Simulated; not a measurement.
```
Lattice dynamics of TmCu (P4/mmm)
1.0
     3.33285    0.00000    0.00000
     0.00000    3.33285    0.00000
     0.00000    0.00000    6.69076
Tm Cu
2 2
Direct
  0.50000 0.50000 0.25000
  0.50000 0.50000 0.75000
  0.00000 0.00000 0.00000
  0.00000 0.00000 0.50000
# method: DFT LDA, scalar-relativistic, plane waves, PAW
# program: unnamed code
# settings: cutoff 420 eV, 12×12×6 k-mesh, Gaussian occupations, smearing width 0.15 eV, collinear spin, starting moments 1.45 -1.44 0 0 μB
# cost: 1 run, 15 min in all on 4 threads of Arm Neoverse N1, shared host (the runs of this entry)
# notes: In doubt: a part-filled 4f shell, where there is one, can sit in one of many states, so energies may not be the lowest and differences between runs may mislead; derivatives with an open 4f shell can jump between states, which bears on forces and vibrations. The run is spin-polarised, with a total moment of 0.00 μB a cell (absolute 2.67). The program’s warnings: given moment on shells and unstable at wavevector. The magnetic order is imposed (antiferromagnetic, q = (0, 0, 0.5), in the reciprocal basis of the primitive cell) and the runs use its cell of 4 atoms, a multiple of the chemical cell, so that Γ here also holds zone-boundary modes of the chemical cell; it can lower the symmetry of the database entry. [rest of the remark cut]
# space group (within 0.01 Å): P4/mmm
# volume per atom: 18.6 Å³
# electronic character: no gap on this mesh
# imaginary modes at Γ (the only wavevector solved): none
# net magnetic moment of the cell as run: 2.4e-6 μB
```

[Logs are printed without paths, hosts, clocks, repeated set-up lines and the standing remarks that a program may print on its own settings, such as how far it seeks lower states.]

[Hosts, paths, dates, database ids (printed as entryN), source tags and the programs' standing remarks are cut or masked in the printed files.]
